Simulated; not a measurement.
# Mg2Ge (Fm-3m) under uniaxial strain along [110]

Wanted: the shifts of the zone-centre modes of Mg2Ge (Fm-3m) with strain.

Program: an electronic-structure code. Level of theory: DFT PBEsol, scalar-relativistic, plane waves, PAW; PAW set soft_1. Results are calculated unless marked as measured.

The database entry behind the starting cell differs from later determinations by our own check (0.1 to 0.3 % short, probably kX units), so it need not match the best structure at ambient conditions.

### 1. The structure

Symmetry: Fm-3m, No. 225, cubic system. The conventional cell has a = 6.378 Å, b = 6.378 Å, c = 6.378 Å, α = 90.00°, β = 90.00°, γ = 90.00°. Nearest to Mg lie 4 Ge at 2.76 Å. Nearest to Ge lie 8 Mg at 2.76 Å. Farther neighbours are not listed.

### 2. Relaxation

Harmonic phonons are second derivatives at a point where the forces vanish, and they are wanted at zero stress, so atoms and cell are relaxed first.

input.yaml

```yaml
crystal:
  lattice:
    - [0.0, 3.189, 3.189]
    - [3.189, 0.0, 3.189]
    - [3.189, 3.189, 0.0]
  atoms:
    - { symbol: Mg, position: [0.25, 0.25, 0.25] }
    - { symbol: Mg, position: [0.75, 0.75, 0.75] }
    - { symbol: Ge, position: [0.0, 0.0, 0.0] }
kpoints:
  mp_grid: { grid: [10, 10, 10] }
hamiltonian:
  xc: pbesol
  pseudopotentials: { kind: paw, paw: { folder: soft_1 }, xc_functional: pbe }
scf:
  occupations: { method: gaussian, width: 0.01 }
output:
  forces: true
  stress: true
  eigenvalues: true
relax:
  adjacent_minimum: "off"
  f_tol: 0.005
  max_steps: 80
  cell: { stress_tol: 0.05 }
```

Run with:

```bash
dft run input.yaml --threads 4 --pin off --max-ram 10240MiB --backend cpu --events-out ev --progress --plain --runs-dir out
```

Numbers of over 12 decimals in the logs are rounded to 6 here.

What it wrote:

```text
Engine: dft, aarch64-unknown-linux-gnu
Pseudopotentials: kind: paw
Pseudopotential: Mg, paw, valence charge 10, recommended cutoff 420 eV (normal), soft_1/Mg.paw
Pseudopotential: Ge, paw, valence charge 14, recommended cutoff 420 eV (normal), soft_1/Ge.paw
Functional definition: PBEsol
  exchange = pbesol_x
  correlation = pbesol_c
Crystal: 3 atoms, lattice volume = 64.862 Å³
Basis set: ecut = 420 eV, 1243 PW (Γ), exchange–correlation on 64×64×64 points (8 copies of the dense FFT grid, shifted against one another)
Bands: 21, of which v1, the nominal top of the filled ones, is band 17 counted from 1 (16 counted from 0)
Symmetry: 48 space group operations
Space group: Fm-3m (ITA 225), of the structure as read, at distance tolerance 4.0e-5 Å
k-points: 47 of 1000
Non-local potential: Mg, projectors of the file, l = 0: 3, l = 1: 2, l = 2: 1
Non-local potential: Ge, projectors of the file, l = 0: 2, l = 1: 2, l = 2: 3, l = 3: 1
PAW form: soft (Blöchl's): semilocal exchange-correlation on the pseudo side does not see the compensation charge
PAW frozen core: Mg, regenerated for the run's functional, and the local potential with it (the file was generated under x = pbe(κ = 0.804, μ = 0.219515), c = pbe(β = 0.066725))
PAW frozen core: Ge, regenerated for the run's functional, and the local potential with it (the file was generated under x = pbe(κ = 0.804, μ = 0.219515), c = pbe(β = 0.066725))
PAW one-centre angular grid: Mg, 110 points (default); XC on 64 Gauss nodes
PAW one-centre angular grid: Ge, 590 points (default); XC on 64 Gauss nodes
Initial density: superposition of atomic densities (chi_scale 0.1, normalization cell, long waves kept (reshape's long-wave potential 0.00 eV rms))
Initial wavefunctions: pseudopotential atomic-orbital guess
Functional: x = pbesol(κ = 0.804, μ = 0.123457), c = pbesol(β = 0.046)
SCF iter   1: F=—  HF=-8078.546802 eV  |F-HF|=—  |Δ(HF+E_count)|=         —  Δρ=3.25e-2  dr2=5.53e-1  ethr=3.10e-3  ⟨swp⟩=6.1  Hψ=4444  notcnv=0
preconditioner: auto → none  [insulator: Δε(μ)=0.253 eV  Ē_g=7.514 eV  σ=0.010 eV  W_gap=1.00  n_scr=14 (ndim 8)  ℏωp=13.0 eV  f_vac=0.000  D(μ)=0.00/eV (n_scr^D=0)  ε∞_Penn≈4.0]
SCF iter   2: F=—  HF=-8078.452302 eV  |F-HF|=—  |Δ(HF+E_count)|=   9.45e-2  Δρ=1.32e-2  dr2=8.56e-2  ethr=1.63e-3  ⟨swp⟩=2.0  Hψ=1973  notcnv=0
SCF iter   3: F=—  HF=-8078.463223 eV  |F-HF|=—  |Δ(HF+E_count)|=   1.09e-2  Δρ=3.07e-3  dr2=5.22e-3  ethr=2.52e-4  ⟨swp⟩=2.0  Hψ=1598  notcnv=0
SCF iter   4: F=—  HF=-8078.462072 eV  |F-HF|=—  |Δ(HF+E_count)|=   1.15e-3  Δρ=1.35e-3  dr2=4.76e-4  ethr=1.54e-5  ⟨swp⟩=2.5  Hψ=1646  notcnv=0
SCF iter   5: F=—  HF=-8078.462396 eV  |F-HF|=—  |Δ(HF+E_count)|=   3.24e-4  Δρ=2.65e-4  dr2=4.35e-5  ethr=1.40e-6  ⟨swp⟩=2.0  Hψ=1595  notcnv=0
SCF iter   6: F=—  HF=-8078.462376 eV  |F-HF|=—  |Δ(HF+E_count)|=   2.04e-5  Δρ=1.23e-5  dr2=3.54e-8  ethr=2.94e-10  ⟨swp⟩=5.1  Hψ=5408  notcnv=0
SCF iter   7: F=-8078.462376 eV  HF=-8078.462376 eV  |F-HF|=1.09e-9  |Δ(HF+E_count)|=   5.81e-8  Δρ=2.29e-6  dr2=1.37e-9  ethr=1.04e-10  ⟨swp⟩=4.3  Hψ=3311  notcnv=0
SCF 1 converged in 7 iterations: F = -8078.462376 eV  dr2 = 1.37e-9
  greatest PAW one-centre occupation: 1.000 electrons in one spin orbital (limit 2), on the Mg atom at site 1 (counted from 0), in its partial waves of l = 0
relax step   1: F+E_penalty+E_count = -8078.46237582 eV  Δ(F+E_penalty+E_count) = +0.000e0 eV  max|allowed force component| = 3.392e-17 eV/Å  Δτ_max = 0.0000 Å  P = -0.345 GPa  Ω = 64.862 Å³  (7 SCF iters, dr2 threshold 1.00e-7 eV, accepted)
Crystal: 3 atoms, lattice volume = 64.343 Å³
Initial density: handed on by an earlier stage of this run
Initial wavefunctions: those handed on with the density
iter 1 solved again at ethr=1.58e-7 eV; its pass at ethr=3.10e-3 eV (dr2=5.36e-5 eV) is discarded
SCF iter   1: F=—  HF=-8078.462867 eV  |F-HF|=—  |Δ(HF+E_count)|=         —  Δρ=2.40e-4  dr2=5.01e-5  ethr=1.58e-7  ⟨swp⟩=2.5  Hψ=5357  notcnv=0
preconditioner: auto → none  [insulator: Δε(μ)=0.083 eV  Ē_g=7.441 eV  σ=0.010 eV  W_gap=1.00  n_scr=14 (ndim 8)  ℏωp=13.1 eV  f_vac=0.021  D(μ)=0.00/eV (n_scr^D=0)  ε∞_Penn≈4.1]
SCF iter   2: F=—  HF=-8078.462852 eV  |F-HF|=—  |Δ(HF+E_count)|=   1.45e-5  Δρ=1.12e-4  dr2=8.45e-6  ethr=1.47e-7  ⟨swp⟩=1.0  Hψ=987  notcnv=0
SCF iter   3: F=-8078.462851 eV  HF=-8078.462851 eV  |F-HF|=5.24e-8  |Δ(HF+E_count)|=   1.26e-6  Δρ=1.53e-5  dr2=1.30e-7  ethr=8.75e-10  ⟨swp⟩=4.0  Hψ=4038  notcnv=0
SCF 2 converged in 3 iterations: F = -8078.462851 eV  dr2 = 1.30e-7
relax step   2: F+E_penalty+E_count = -8078.46285069 eV  Δ(F+E_penalty+E_count) = -4.749e-4 eV  max|allowed force component| = 4.857e-17 eV/Å  Δτ_max = 0.0000 Å  P = +0.073 GPa  Ω = 64.343 Å³  energy of the carried Pulay correction = +2.944e-5 eV  (3 SCF iters, dr2 threshold 2.98e-7 eV, accepted)
Crystal: 3 atoms, lattice volume = 64.433 Å³
iter 1 solved again at ethr=2.79e-9 eV; its pass at ethr=3.10e-3 eV (dr2=9.48e-7 eV) is discarded
SCF iter   1: F=—  HF=-8078.462870 eV  |F-HF|=—  |Δ(HF+E_count)|=         —  Δρ=2.95e-5  dr2=8.17e-7  ethr=2.79e-9  ⟨swp⟩=3.0  Hψ=5415  notcnv=0
preconditioner: auto → none  [insulator: Δε(μ)=0.082 eV  Ē_g=7.434 eV  σ=0.010 eV  W_gap=1.00  n_scr=14 (ndim 8)  ℏωp=13.1 eV  f_vac=0.023  D(μ)=0.00/eV (n_scr^D=0)  ε∞_Penn≈4.1]
SCF iter   2: F=—  HF=-8078.462866 eV  |F-HF|=—  |Δ(HF+E_count)|=   4.27e-6  Δρ=1.38e-5  dr2=1.43e-7  ethr=2.40e-9  ⟨swp⟩=2.1  Hψ=1535  notcnv=0
SCF iter   3: F=-8078.462866 eV  HF=-8078.462866 eV  |F-HF|=1.01e-8  |Δ(HF+E_count)|=   3.75e-8  Δρ=2.98e-6  dr2=8.23e-9  ethr=3.93e-11  ⟨swp⟩=2.9  Hψ=3809  notcnv=0
SCF 3 converged in 3 iterations: F = -8078.462866 eV  dr2 = 8.23e-9
relax step   3: F+E_penalty+E_count = -8078.46286594 eV  Δ(F+E_penalty+E_count) = -1.525e-5 eV  max|allowed force component| = 6.900e-17 eV/Å  Δτ_max = 0.0000 Å  P = -0.001 GPa  Ω = 64.433 Å³  energy of the carried Pulay correction = +2.431e-5 eV  (3 SCF iters, dr2 threshold 1.33e-8 eV, accepted)
Initial wavefunctions: pseudopotential atomic-orbital guess (no wavefunctions were taken with the density)
iter 1 solved again at ethr=4.00e-8 eV; its pass at ethr=3.10e-3 eV (dr2=1.36e-5 eV) is discarded
SCF iter   1: F=—  HF=-8078.462846 eV  |F-HF|=—  |Δ(HF+E_count)|=         —  Δρ=3.92e-6  dr2=9.11e-9  ethr=4.00e-8  ⟨swp⟩=4.0  Hψ=7382  notcnv=0
SCF iter   2: F=—  HF=-8078.462842 eV  |F-HF|=—  |Δ(HF+E_count)|=   3.54e-6  Δρ=1.76e-6  dr2=6.06e-10  ethr=2.68e-11  ⟨swp⟩=2.8  Hψ=1954  notcnv=0
SCF iter   3: F=—  HF=-8078.462842 eV  |F-HF|=—  |Δ(HF+E_count)|=  3.69e-10  Δρ=8.53e-7  dr2=1.89e-10  ethr=1.78e-12  ⟨swp⟩=2.0  Hψ=1410  notcnv=0
SCF iter   4: F=-8078.462842 eV  HF=-8078.462842 eV  |F-HF|=1.82e-12  |Δ(HF+E_count)|=  6.91e-11  Δρ=7.56e-8  dr2=1.75e-12  ethr=1.00e-12  ⟨swp⟩=4.4  Hψ=4598  notcnv=0
SCF 4 converged in 4 iterations: F = -8078.462842 eV  dr2 = 1.75e-12
relax step   4: F+E_penalty+E_count = -8078.46284204 eV  Δ(F+E_penalty+E_count) = +2.390e-5 eV  max|allowed force component| = 7.710e-17 eV/Å  Δτ_max = 0.0000 Å  P = -0.000 GPa  Ω = 64.433 Å³  stress off target by 4.67e-4 GPa  SCF on the basis re-selected at this cell (its energy is not comparable with the rows above)  (4 SCF iters)
basis re-selected at this cell: Δ(F+E_penalty+E_count) = +2.390e-5 eV, ΔP = +0.000 GPa vs the last step (what re-selecting the basis moved, of the pressure what is left beyond the Pulay correction that the steps carried, after the strain that the cell walked since its last selection, with what the two solves' SCF thresholds leave and, on support functions, any second-order correction that the steps lacked; it is no m [...]
SCF converged after 4 iterations
Free energy (F): -8078.462842 eV
Harris-Foulkes:  -8078.462842 eV  (|F-HF|=1.82e-12)
Internal energy: -8078.462842 eV  (E = F + TS)
E sigma→0 (E₀):  -8078.462842 eV
Fermi energy:    6.899770 eV
--- Per-component energies (eV) ---
  E_band       = -849.864907
  E_kinetic    = 233.668528
  E_local      = -5694.027558  (includes V_loc(G=0)·N_el)
  E_nonlocal   = 610.539239
  E_hartree    = 2255.360300
  E_xc         = -124.032826
  E_vxc        = -133.843157  (∫ρ·V_xc dr)
  E_paw        = -2552.264597  (= ΣΔE_a)
  E_vpaw       = -376.922241  (= ΣTr[D̂ρ^β])
  E_aug_tail   = -0.000311  (compensation charges beyond the density's cutoff)
  E_ewald      = -2808.741280
  E_core_change = 1.035662  (= ΣΔE_core)
  E_smearing   = -0.000000  (= −TS)
  E_closure    = 0.000000  (closes the sum)
  Σ components = -8078.462842   (vs F -8078.462842, Δ=0.00e0)
--- Forces (eV/Å), atoms counted from 1 ---
  atom   1  Mg     0.00000000     0.00000000     0.00000000
  atom   2  Mg    -0.00000000    -0.00000000    -0.00000000
  atom   3  Ge     0.00000000    -0.00000000     0.00000000
  max |Σ_I F_I| component: 4.63e-17 eV/Å
--- Stress (GPa, compression-positive) ---
       -0.000467      -0.000000      -0.000000
       -0.000000      -0.000467      -0.000000
       -0.000000      -0.000000      -0.000467
  P = ⅓ Tr σ = -0.0005 GPa (-0.005 kbar)
--- Band table (eV; the first three rows and the last of 47) ---
  k-point 0: bands = [... 13 lower, -2.9321, 6.8588, 6.8588, 6.8588, 7.8929, 9.6981, 9.6981, 9.6981]
  k-point 1: bands = [... 13 lower, -2.8477, 5.8488, 6.7528, 6.7528, 8.4576, 9.8901, 9.8901, 9.9630]
  k-point 2: bands = [... 13 lower, -2.6046, 4.4810, 6.5279, 6.5279, 8.4161, 10.1599, 10.1599, 11.0466]
  k-point 46: bands = [... 13 lower, -1.1893, 2.8693, 3.5301, 4.1744, 9.0587, 9.7535, 11.2064, 11.6581]
--- Relaxed structure (3 steps of the walk, 3 accepted, 1 SCFs on fresh bases) ---
  F+E_penalty+E_count = -8078.46284204 eV   max|allowed force component| = 7.710e-17 eV/Å   (the final SCF, on the basis selected at the relaxed cell)
  cell:  # Å, volume = 64.4332 Å³
    - [0, 3.181948, 3.181948]
    - [3.181948, 0, 3.181948]
    - [3.181948, 3.181948, 0]
  atoms:
    - { symbol: Mg, position: [0.25, 0.25, 0.25] }
    - { symbol: Mg, position: [0.750000, 0.750000, 0.750000] }
    - { symbol: Ge, position: [0, 0, 0] }
```

Run time: 4 s. Hardware: 4 threads of Arm Neoverse V1, shared host; peak memory 0.39 GiB; 14 s of CPU time.

Step by step:

| step | energy less that of the first step (eV) | largest force component (eV/Å) | pressure (GPa) | volume (Å³) |
| --- | --- | --- | --- | --- |
| 1 | 0.0000 | 0.0000 | -0.34 | 64.86 |
| 2 | -0.0005 | 0.0000 | 0.07 | 64.34 |
| 3 | -0.0005 | 0.0000 | 0.00 | 64.43 |
| 4* | -0.0005 | 0.0000 | 0.00 | 64.43 |

Relaxation steps marked * repeat the geometry before them on a plane-wave basis chosen anew for their cell, so energy and pressure can jump there.

The run keeps the 48 symmetry operations that it works with, so distortions that break them were not tested.

| conventional cell, symmetrised | before | after | change |
| --- | --- | --- | --- |
| a (Å) | 6.378 | 6.364 | -0.2 % |
| b (Å) | 6.378 | 6.364 | -0.2 % |
| c (Å) | 6.378 | 6.364 | -0.2 % |
| volume (Å³/atom) | 21.62 | 21.48 | -0.7 % |

The relaxed structure:

```cif
data_structure
_symmetry_space_group_name_H-M 'P 1'
_symmetry_Int_Tables_number 1
_cell_length_a 4.5000
_cell_length_b 4.5000
_cell_length_c 4.5000
_cell_angle_alpha 60.000
_cell_angle_beta 60.000
_cell_angle_gamma 60.000
_cell_volume 64.43
loop_
_atom_site_label
_atom_site_type_symbol
_atom_site_fract_x
_atom_site_fract_y
_atom_site_fract_z
_atom_site_occupancy
Mg1 Mg 0.25000 0.25000 0.25000 1
Mg2 Mg 0.75000 0.75000 0.75000 1
Ge3 Ge 0.00000 0.00000 0.00000 1
```

This step gave:

* pressure: -4.67e-4 GPa
* gap on the k-mesh: 0.08199 eV
* volume per atom: 21.48 Å³

In this step the volume went from 21.62 to 21.48 Å³/atom.

### 3. Tight relaxation

Phonons need small forces and stress, so the relaxation is finished with tight tolerances on 12×12×12 k points.

input.yaml, the sections that differ from step 2:

```yaml
crystal:
  lattice:
    - [0.0, 3.1819484385, 3.1819484385]
    - [3.1819484385, 0.0, 3.1819484385]
    - [3.1819484385, 3.1819484385, 0.0]
  atoms:
    - { symbol: Mg, position: [0.25, 0.25, 0.25] }
    - { symbol: Mg, position: [0.75, 0.75, 0.75] }
    - { symbol: Ge, position: [0.0, 0.0, 0.0] }
kpoints:
  mp_grid: { grid: [12, 12, 12] }
relax:
  adjacent_minimum: "off"
  f_tol: 0.001
  max_steps: 60
  cell: { stress_tol: 0.01 }
# hamiltonian, scf, output: as in step 2
```

What it wrote:

```text
[...]
Crystal: 3 atoms, lattice volume = 64.433 Å³
Basis set: ecut = 420 eV, 1243 PW (Γ), exchange–correlation on 64×64×64 points (8 copies of the dense FFT grid, shifted against one another)
Bands: 21, of which v1, the nominal top of the filled ones, is band 17 counted from 1 (16 counted from 0)
Symmetry: 48 space group operations
[...]
k-points: 72 of 1728
[...]
--- Relaxed structure (1 steps of the walk, 1 accepted, 1 SCFs on fresh bases) ---
[...]
cell:  # Å, volume = 64.4332 Å³
    - [0.0, 3.1819484385, 3.1819484385]
    - [3.1819484385, 0.0, 3.1819484385]
    - [3.1819484385, 3.1819484385, 0.0]
  atoms:
    - { symbol: Mg, position: [0.25, 0.25, 0.25] }
    - { symbol: Mg, position: [0.750000, 0.750000, 0.750000] }
    - { symbol: Ge, position: [0.0, 0.0, 0.0] }
[key lines of the parts left out:]
SCF converged after 5 iterations
Free energy (F): -8078.463689 eV
Fermi energy:    6.899448 eV
P = ⅓ Tr σ = 0.0051 GPa (0.051 kbar)
```

The job ended after 3.5 s (4 threads; peak memory 0.4 GiB).

Little changed from the start: no atom moved by 0.005 Å and no cell edge by 0.1 %.

This step gave:

| Item | Value |
| --- | --- |
| pressure | 0.005096 GPa |
| gap on the k-mesh | 0.08256 eV |

The forces vanish by symmetry and the pressure is 0.005 GPa, within the tolerances set. The cell now holds 21.48 Å³/atom.

### 4. Modes at rest

The force constants come from the linear response of the density to a displacement.

The modes at rest are the reference of the series.

Changes to input.yaml since step 3:

```diff
@@ -17,9 +17,4 @@
 output:
-  forces: true
-  stress: true
   eigenvalues: true
-relax:
-  adjacent_minimum: "off"
-  f_tol: 0.001
-  max_steps: 60
-  cell: { stress_tol: 0.01 }
+phonons:
+  method: dfpt
```

What it wrote:

```text
zone centre: on kpoints.mp_grid the ground state, and the responses unless they are solved on pairs of k-points, stand on 163 of the mesh's 1728 k-points, reduced under 8 symmetry operations, with k and −k counted as one. Each operation leaves every solved displacement unchanged or reverses it
[...]
Crystal: 3 atoms, lattice volume = 64.433 Å³
Basis set: ecut = 420 eV, 1243 PW (Γ), exchange–correlation on 64×64×64 points (8 copies of the dense FFT grid, shifted against one another)
Bands: 21, of which v1, the nominal top of the filled ones, is band 17 counted from 1 (16 counted from 0)
Symmetry: 48 space group operations
k-points: 163 of 1728 (irreducible under 8 space group operations, time reversal used)
[...]
SCF iter   1: F=—  HF=-8078.548811 eV  |F-HF|=—  |Δ(HF+E_count)|=         —  Δρ=3.26e-2  dr2=5.54e-1  ethr=3.10e-3  ⟨swp⟩=6.1  Hψ=15462  notcnv=0
[...]
SCF iter   9: F=-8078.463689 eV  HF=-8078.463689 eV  |F-HF|=0.00e0  |Δ(HF+E_count)|=  8.19e-12  Δρ=2.18e-8  dr2=1.07e-13  ethr=1.00e-12  ⟨swp⟩=5.2  Hψ=13899  notcnv=0
the search or the solves at the SCF's close seem to have found levels that the self-consistency loop had missed (the run counts 2). By its estimate they hold under 1e-12 electrons; where the run keeps them, the occupations were computed again with them
SCF 1 converged in 9 iterations: F = -8078.463689 eV  dr2 = 1.07e-13
[...]
DFPT response loops at Γ: preconditioner auto → Resta (q_TF=auto, 2.453 Å⁻¹)  ε∞=27.0 (no band partly filled); β = 1.00, the filter's whole step (`scf.mixing.beta` (0.50) is not read by the response loops at its default; to damp them type it under 1.00, their step now; it binds the ground state too); Broyden in place of MSR1
SCF converged after 9 iterations
Free energy (F): -8078.463689 eV
[...]
Internal energy: -8078.463689 eV  (E = F + TS)
E sigma→0 (E₀):  -8078.463689 eV
Fermi energy:    6.899448 eV
[...]
--- Band table (eV; the first three rows and the last of 163) ---
  k-point 0: bands = [... 13 lower, -2.9327, 6.8582, 6.8582, 6.8582, 7.8925, 9.6980, 9.6980, 9.6980]
  k-point 1: bands = [... 13 lower, -2.8739, 6.0739, 6.7823, 6.7823, 8.3838, 9.8366, 9.8366, 9.8598]
  k-point 2: bands = [... 13 lower, -2.7023, 4.9296, 6.6061, 6.6061, 8.4873, 10.1046, 10.1046, 10.6333]
  k-point 162: bands = [... 13 lower, -1.1870, 3.1719, 3.1719, 4.1244, 9.5963, 10.5904, 10.6732, 10.6732]
--- Phonons (Γ-DFPT): 2 representative perturbations + reference, on 163 of 1728 k-points (Σ response iterations 6) ---
  k mesh reduced under 8 symmetry operations, with k and −k counted as one. Each operation leaves every solved displacement unchanged or reverses it
  ASR residual: 2.300e-5 → 0.000e0 eV/Å²; symmetrization residual: 4.845e-7 eV/Å²
  ASR residual per site (eV/Å²): 2.30e-5 2.30e-5 7.03e-7
  Γ frequencies (cm⁻¹): 0.00 0.00 0.00 215.80 215.80 215.80 255.43 255.43 255.43
  non-analytic LO–TO correction: not included (Born effective charges unavailable; polar crystals: no LO–TO splitting at Γ)
```

It took 16 s on 4 threads; peak memory 0.85 GiB.

In the SCF lines HF is the Harris–Foulkes energy and dr2 the Hartree energy of the density residual, in eV; the loop may stop once dr2 is under the threshold and the program's other checks hold. Hψ counts applications of the Hamiltonian.

Numbers from this step:

```yaml
sum_rule_residual_before_enforcement: 2.30e-5 eV/Å²
point_group: m-3m
highest_optical_mode_at_the_zone_centre_no_lo_to_term: 255.4 cm⁻¹
lowest_optical_zone_centre_mode: 215.8 cm⁻¹
```

Without the LO-TO term. Patterns of degenerate modes are one choice out of their space. The modes at Γ (shares of kinetic energy by element, %):

| mode | frequency (cm⁻¹) | symmetry | Mg % | Ge % |
| --- | --- | --- | --- | --- |
| 1 | 0.0 | acoustic | 40 | 60 |
| 2 | 0.0 | acoustic | 40 | 60 |
| 3 | 0.0 | acoustic | 40 | 60 |
| 4 | 215.8 | T1u | 60 | 40 |
| 5 | 215.8 | T1u | 60 | 40 |
| 6 | 215.8 | T1u | 60 | 40 |
| 7 | 255.4 | T2g | 100 | 0 |
| 8 | 255.4 | T2g | 100 | 0 |
| 9 | 255.4 | T2g | 100 | 0 |

Displacements in mode 4 (215.8 cm⁻¹), the largest set to 1:
```
Mg1 -1.00  0.00  0.00
Mg2 -1.00  0.00  0.00
Ge3  0.67  0.00  0.00
```

Displacements in mode 7 (255.4 cm⁻¹), the largest set to 1:
```
Mg1 -1.00  0.00  0.00
Mg2  1.00  0.00  0.00
Ge3  0.00  0.00  0.00
```

Before it was imposed, the acoustic sum rule was missed by 2.3e-5 eV/Å². Small misses are needed for a sound result but don't prove that mesh and cutoff are converged. The lowest optical mode is real, 216 cm⁻¹.

(Part 1 of 2 ends here.)

[Logs are printed without paths, hosts, clocks, repeated set-up lines and the standing remarks that a program may print on its own settings, such as how far it seeks lower states.]

[Hosts, paths, dates, database ids (printed as entryN), source tags and the programs' standing remarks are cut or masked in the printed files.]
